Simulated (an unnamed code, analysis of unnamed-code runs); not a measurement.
# V_Si-P_Si in Si (Fd-3m), charge −1, part 2 of 2

One charge state (−1) of a complex in Si (Fd-3m), run in a cell of 216 host atoms with 1 site emptied and 1 P put on a site of the host.

unnamed code; plane-wave PAW DFT, LDA; relaxation and single points of a defect supercell at fixed charge in a uniform background.

So far: The structure; Geometry, LDA.

## Step 3: Single point

Level of this step: plane-wave PAW DFT, LDA; single point of a charged defect supercell on the structure relaxed with LDA (unnamed code).

This run also reports how far each state near the gap is spread.

qm1.point/input.yaml

```yaml
crystal:
  checkpoint: "../qm1.relax_smeared.run"
  host: checkpoint
total_charge: -1
basis:
  ecutwfc: 420
  xc_grid: 2
hamiltonian:
  xc: lda
kpoints:
  mp_grid: { grid: [1, 1, 1] }
scf:
  occupations: { method: fermi_dirac, width: 0.01 }
  max_iter: 60
output:
  forces: true
  eigenvalues: true
  charged_corrections:
    epsilon: 13.23
    static_epsilon: 13.23
    defect_position: [0.416667, 0.416667, 0.416667]
  eigenstates: { localisation: true }
  populations: true
  band_densities: [{ bands: [v1, v1] }, { bands: [c1, c1] }]
  write_density: true
  write_potential: true
  volumetric_format: npy
checkpoint:
  write: "../qm1.point.run"
  compress: false
  write_wavefunctions: false
  write_every: 100000
```

The run is started by

```console
dft run input.yaml --threads 4 --pin off --max-ram 18841MiB --backend cpu --events-out ev --progress --plain --runs-dir out
```

Numbers of over 12 decimals in the logs are rounded to 6 here.

Log:

```text
[...]
crystal.checkpoint: the structure is that of <dir>, a `relax` run, at its step 10: its result, under lda at a charge of -1 e; 215 atoms read, 0 with a starting moment; no density is read with it (checkpoint.read); crystal.structure_sha256 for this input is
[...]
Crystal: 215 atoms, lattice volume = 4256.168 Å³
Basis set: ecut = 420 eV, 83119 PW (Γ), exchange–correlation on 240×240×240 points (8 copies of the dense FFT grid, shifted against one another)
Bands: 646, of which v1, the nominal top of the filled ones, is band 431 counted from 1 (430 counted from 0)
Symmetry: 1 space group operations
[...]
k-points: 1
[...]
SCF iter   1: F=—  HF=-130964.480725 eV  |F-HF|=—  |Δ(HF+E_count)|=         —  Δρ=4.04e-3  dr2=6.63e-1  ethr=1.77e-3  ⟨swp⟩=10.0  Hψ=3961  notcnv=0  defer=60
[...]
SCF iter   9: F=-130964.315675 eV  HF=-130964.315675 eV  |F-HF|=2.55e-9  |Δ(HF+E_count)|=   1.26e-8  Δρ=1.80e-7  dr2=4.13e-9  ethr=1.16e-11  ⟨swp⟩=21.0  Hψ=5900  notcnv=0
SCF 1 converged in 9 iterations: F = -130964.315675 eV  dr2 = 4.13e-9
[...]
SCF converged after 9 iterations
Free energy (F): -130964.315675 eV
[...]
Internal energy: -130964.315675 eV  (E = F + TS)
E sigma→0 (E₀):  -130964.315675 eV
Entropy (-TS):   -0.000001 eV (-0.000 meV/atom)
Fermi energy:    6.588688 eV
[...]
--- Forces (eV/Å), atoms counted from 1 ---
  atom   1  Si    -0.00017390    -0.00005577    -0.00034076
  atom   2  Si    -0.00023162     0.00102787     0.00096181
  [... 28 atoms left out ...]
  atom  31  Si     0.00399221    -0.00144873     0.00185500
  [... 7 atoms left out ...]
  atom  39  Si     0.00002483     0.00314951     0.00363904
  atom  40  Si     0.00207235     0.00086250     0.00220386
  [... 47 atoms left out ...]
  atom  88  Si    -0.00013493     0.00176863    -0.00409811
  [... 14 atoms left out ...]
  atom 103  Si     0.00153947     0.00320516    -0.00059743
  [... 1 atom left out ...]
  atom 105  P      0.00118824    -0.00571966    -0.00750777
  atom 106  Si    -0.00874011    -0.00372134     0.00235842
  atom 107  Si    -0.00402149     0.00335852     0.00024724
  atom 108  Si     0.00335338    -0.00189919    -0.00058015
  atom 109  Si    -0.00097392     0.00201321     0.00145255
  [... 106 atoms left out ...]
  max |Σ_I F_I| component: 5.28e-6 eV/Å
--- Charged-cell corrections in eV (Makov–Payne, q = -1.000 e, ε = 13.230) ---
[...]
E_corr1          = +0.095278  (monopole, q²α_M/2εL)
[...]
--- Band table (eV) ---
[...]
--- Löwdin populations: 215 sites ---
  site symbol       q [e]
     0     Si      3.9680
     1     Si      3.9654
  [... 28 atoms left out ...]
    30     Si      3.8825
  [... 7 atoms left out ...]
    38     Si      4.0092
    39     Si      4.0100
  [... 47 atoms left out ...]
    87     Si      3.9546
  [... 14 atoms left out ...]
   102     Si      3.9550
  [... 1 atom left out ...]
   104      P      5.1166
   105     Si      3.9225
   106     Si      4.0392
   107     Si      4.0347
   108     Si      3.9822
  [... 106 atoms left out ...]
  spilling = 0.009173 (of n_electrons = 862.000000)
--- Band densities, each state counted as filled ---
  window                                       electrons  max residual (eV)  cut levels
  bands: [v1, v1]                               2.000000             1.7e-9           0
  bands: [c1, c1]                               2.000000             2.2e-5           0
```

Elapsed: 2.5 min, on 4 threads of Arm Neoverse V2, shared host; peak memory 6.4 GiB; 9.8 min of CPU time.

In the SCF lines HF is the Harris–Foulkes energy and dr2 the Hartree energy of the density residual, in eV; the loop may stop once dr2 is under the threshold and the program's other checks hold. Hψ counts applications of the Hamiltonian.

States next to the filling edge at the first k-point, on the run's own zero (eigenstates.tsv). The participation number counts the atoms that a state is spread over, of 215; bands count from 0.

```
spin  band  energy (eV)  occupation  participation  largest share on  share
both   425        5.735        2.00           64.8              P105   0.10
both   426        5.744        2.00          104.8             Si112   0.03
both   427        6.030        2.00          127.0             Si107   0.04
both   428        6.106        2.00          192.3             Si106   0.01
both   429        6.220        2.00          189.1              P105   0.02
both   430        6.453        2.00           37.9             Si107   0.08
both   431        6.727        0.00          183.9              Si78   0.01
both   432        6.746        0.00          198.9             Si107   0.01
both   433        6.753        0.00          198.6             Si106   0.01
both   434        6.763        0.00          203.0              Si70   0.01
both   435        6.768        0.00          183.9               Si1   0.01
```

Under LDA at the zone centre alone, the highest filled state is spread over 38 of 215 atoms, and the lowest empty one, 0.27 eV above it, is spread over 184 of 215 atoms.

Löwdin populations of the atoms near the centre, and their excess over far atoms of the same element, which can also hold differences between inequivalent host sites (the log counts sites from 0):

```
 atom  distance from the centre (Å)  electrons  excess
Si106                          1.56      3.922  -0.045
Si108                          2.03      4.035   0.067
Si107                          2.03      4.039   0.072
 P105                          2.28      5.117       -
 Si39                          3.51      4.009   0.042
 Si40                          3.52      4.010   0.043
Si103                          3.54      3.955  -0.012
 Si88                          3.55      3.955  -0.013
```

Smooth density of the highest filled band in the ac plane at fractional y = 0.417, through the centre, with atoms of Si within 0.45 Å of it.

Ten steps, logarithmic in the rise over the least value, from '0' (0.00 × 1e-2 Å⁻³) to '9' (3.11 × 1e-2 Å⁻³), each cell a mean:
```
21000000000000110000000000011100000000123332
00000000000000000000000000000000000000011110
00010000000010000000000000000000011110023431
01222111000011100001221000000000123331023331
13332110000000000012221100000000134443100000
23321121000000000001110000000022113332100001
10123442001111111100000000111012222000000011
10023320133444332100112101355421122100001111
10000013455543221100012322566653100000001222
00001234444445530022202442355543110000000110
00012233225689962367763245542111111000001221
00012333126899862689997324553200012210001221
00023332003556523789997510222100122221000000
00011210000011001345554200000000011100000000
00001111000000001345554200000000001100000000
00000111100011001456765311233210001110000000
11100000010012100234543102433211000000000011
00111100011011100000000011221000000000000000
00011110012221000000111013554310000000001110
00001211001222110001111013454310112110000111
00002221000001110001110001222101232210000000
00000110000000000000000000000012111000000000
00000000000000000000000000000010023320000000
10000000000000110000000000001100012210011221
```
Columns run along a (16.2 Å), rows up along c (16.2 Å). Atoms in or near the plane, at fractional coordinates: Si at (0.08, 0.08), Si at (0.25, 0.25), Si at (0.08, 0.42), Si at (0.26, 0.57), Si at (0.09, 0.75), Si at (0.25, 0.92), Si at (0.42, 0.08), Si at (0.57, 0.26), Si at (0.58, 0.58), Si at (0.42, 0.75), Si at (0.58, 0.92), Si at (0.75, 0.09), Si at (0.92, 0.25), Si at (0.75, 0.42) and more.

Smooth density of the lowest empty band in the ac plane at fractional y = 0.417, through the centre, with atoms of Si within 0.45 Å of it.

Ten steps, logarithmic in the rise over the least value, from '0' (0.00 × 1e-3 Å⁻³) to '9' (3.89 × 1e-3 Å⁻³), each cell a mean:
```
20023444321000002455666542100124567776431233
00000014664322334444432222234555554323443431
44200356887335665432114565256666531146874234
76303567765246765312455664146765312466653367
76325665421356765236776531135654135654213577
66424542134456664246774201233322135421345667
43122334555554431233431233321013321245666655
11101356665432100000134444310123202467766531
33200133332221000012334444320010002345565201
11101123554233322110001133344310000012333211
20023456776335531123333323566542013455652343
53146777654134312567664213567641356665422566
74268876312333215777642124566532688763135677
75346752245554203554213444555312467631456777
54222235677665421123456655432002322345666666
10001356788776433456677665320010024567777642
11100123567876544455554444211000134556666410
00001245665667665443214544445443321112343311
22003568999646766421257774467765301346775202
54114678887525665324667652367764135666664135
66325776653135665257876521456641477764311356
66534542111234555347875201333212456531233456
34345555444333333333331122110012346666554433
10145666654310002345555543100101467887654101
```
Columns run along a (16.2 Å), rows up along c (16.2 Å). Atoms in or near the plane, at fractional coordinates: Si at (0.08, 0.08), Si at (0.25, 0.25), Si at (0.08, 0.42), Si at (0.26, 0.57), Si at (0.09, 0.75), Si at (0.25, 0.92), Si at (0.42, 0.08), Si at (0.57, 0.26), Si at (0.58, 0.58), Si at (0.42, 0.75), Si at (0.58, 0.92), Si at (0.75, 0.09), Si at (0.92, 0.25), Si at (0.75, 0.42) and more.

Electrostatic potential energy in the ac plane at fractional y = 0.417, through the centre, with atoms of Si within 0.45 Å of it. With pseudopotentials it is smooth inside the atoms' cores, unlike the true potential.

Ten even steps from '0' (-52 eV) to '9' (10 eV), each cell a mean:
```
99999999987789999999999987789999999999877789
99999999841027999999999730038999999999610158
99999999852137999999999842258999999999731268
99999999998889999999999998899999999999988899
99877899999999999877899999999998778999999999
98410379999999996101589999999984002799999999
98411379999999997312689999999985213799999999
99888899999999999888999999999999889999999999
99999999999889999999999987789999999999877789
99999999984125899999999720048999999999610158
99999999973003899999999842258999999999731268
99999999998778999999989998899999999999988899
99877899999999988899999999999998768999999999
97300379999999999999999999999984002799999999
98421489999999999999999999999985214799999999
99988999999999999999999999999999889999999999
99999999987778999999999855689999999999876789
99999999851016999999998400169999999999610158
99999999862137999999999743589999999999731268
99999999998899999999999999999999999999988899
99877899999999998777899999999998667999999999
97300389999999986101589999999983002799999999
98412589999999997312699999999985225899999999
99988999999999999888999999999999889999999999
```
Columns run along a (16.2 Å; values clipped at the 3rd and 97th percentile), rows up along c (16.2 Å). Atoms in or near the plane, at fractional coordinates: Si at (0.08, 0.08), Si at (0.25, 0.25), Si at (0.08, 0.42), Si at (0.26, 0.57), Si at (0.09, 0.75), Si at (0.25, 0.92), Si at (0.42, 0.08), Si at (0.57, 0.26), Si at (0.58, 0.58), Si at (0.42, 0.75), Si at (0.58, 0.92), Si at (0.75, 0.09), Si at (0.92, 0.25), Si at (0.75, 0.42) and more.

From the caveats of place-levels on the LDA run of this state at the zone centre alone, each cut to its opening words:

- charge −1: it parts from the run at its places by a charge that spreads by about 4.1 Å along one vector (2.8 Å or more is wide), by its potential at epsilon 13.23, taken [...]
- charge −1: its only k-point is the zone centre, where a defect's energies can be off by tenths of an eV or more
- charge −1: its displacements don't fall off away from the defect: farther atoms stand 0.018 Å off the host's places

## Step 4: Results

| Item | Value |
| --- | --- |
| charge | −1 |
| total moment | none, the run has no spin polarisation |
| energy gained in the first finished relaxation of this state as set up | 4.42 eV, from the randomly displaced start |
| largest displacement from the ideal sites | 0.83 Å |
| atoms nearest to the centre | Si 1.56, Si 2.03, Si 2.03, P 2.28, Si 3.51, Si 3.52, Si 3.54, Si 3.55 Å |
| highest filled state at the first k-point | spread over 38 of 215 atoms |
| lowest empty state at the first k-point | 0.27 eV above it, spread over 184 of 215 atoms |

At charge −1 the cell relaxes by 4.42 eV from its start (a figure that depends in part on that start) in its first finished relaxation; after the last one (LDA) atoms stand up to 0.83 Å from the ideal sites; at the first k-point the highest filled state is spread over 38 of 215 atoms and the lowest empty one lies 0.27 eV above it. place-levels (LDA) holds charge −1 at 0 μB (lowest) and 2 μB (0.22 eV over the lowest), and puts (0/−1) at 0.38 eV above the valence top, with a gap of 0.44 eV. The energy fell by 4.421 eV from the randomly displaced start; against the sites as typed, Si106 ends farthest off, by 0.83 Å, once the mean shift is taken out. Against a neutral run at the same places, place-levels reads the difference in charge as wide (4.09 Å where it is widest against the cell, wide from 2.81 Å); the carrier so read can be that of either run. What this leaves open: LDA makes the gap too small and tends to spread out bound carriers.

[Logs are printed without paths, hosts, clocks, repeated set-up lines and the standing remarks that a program may print on its own settings, such as how far it seeks lower states.]

[Hosts, paths, dates, database ids (printed as entryN), source tags and the programs' standing remarks are cut or masked in the printed files.]

[A defect's name tells the site on which it was built; relaxed atoms can leave that site.]

[For some hosts the program warned that the k-mesh of the response run may be too coarse for force constants and the static dielectric constant; such warnings are not shown here.]
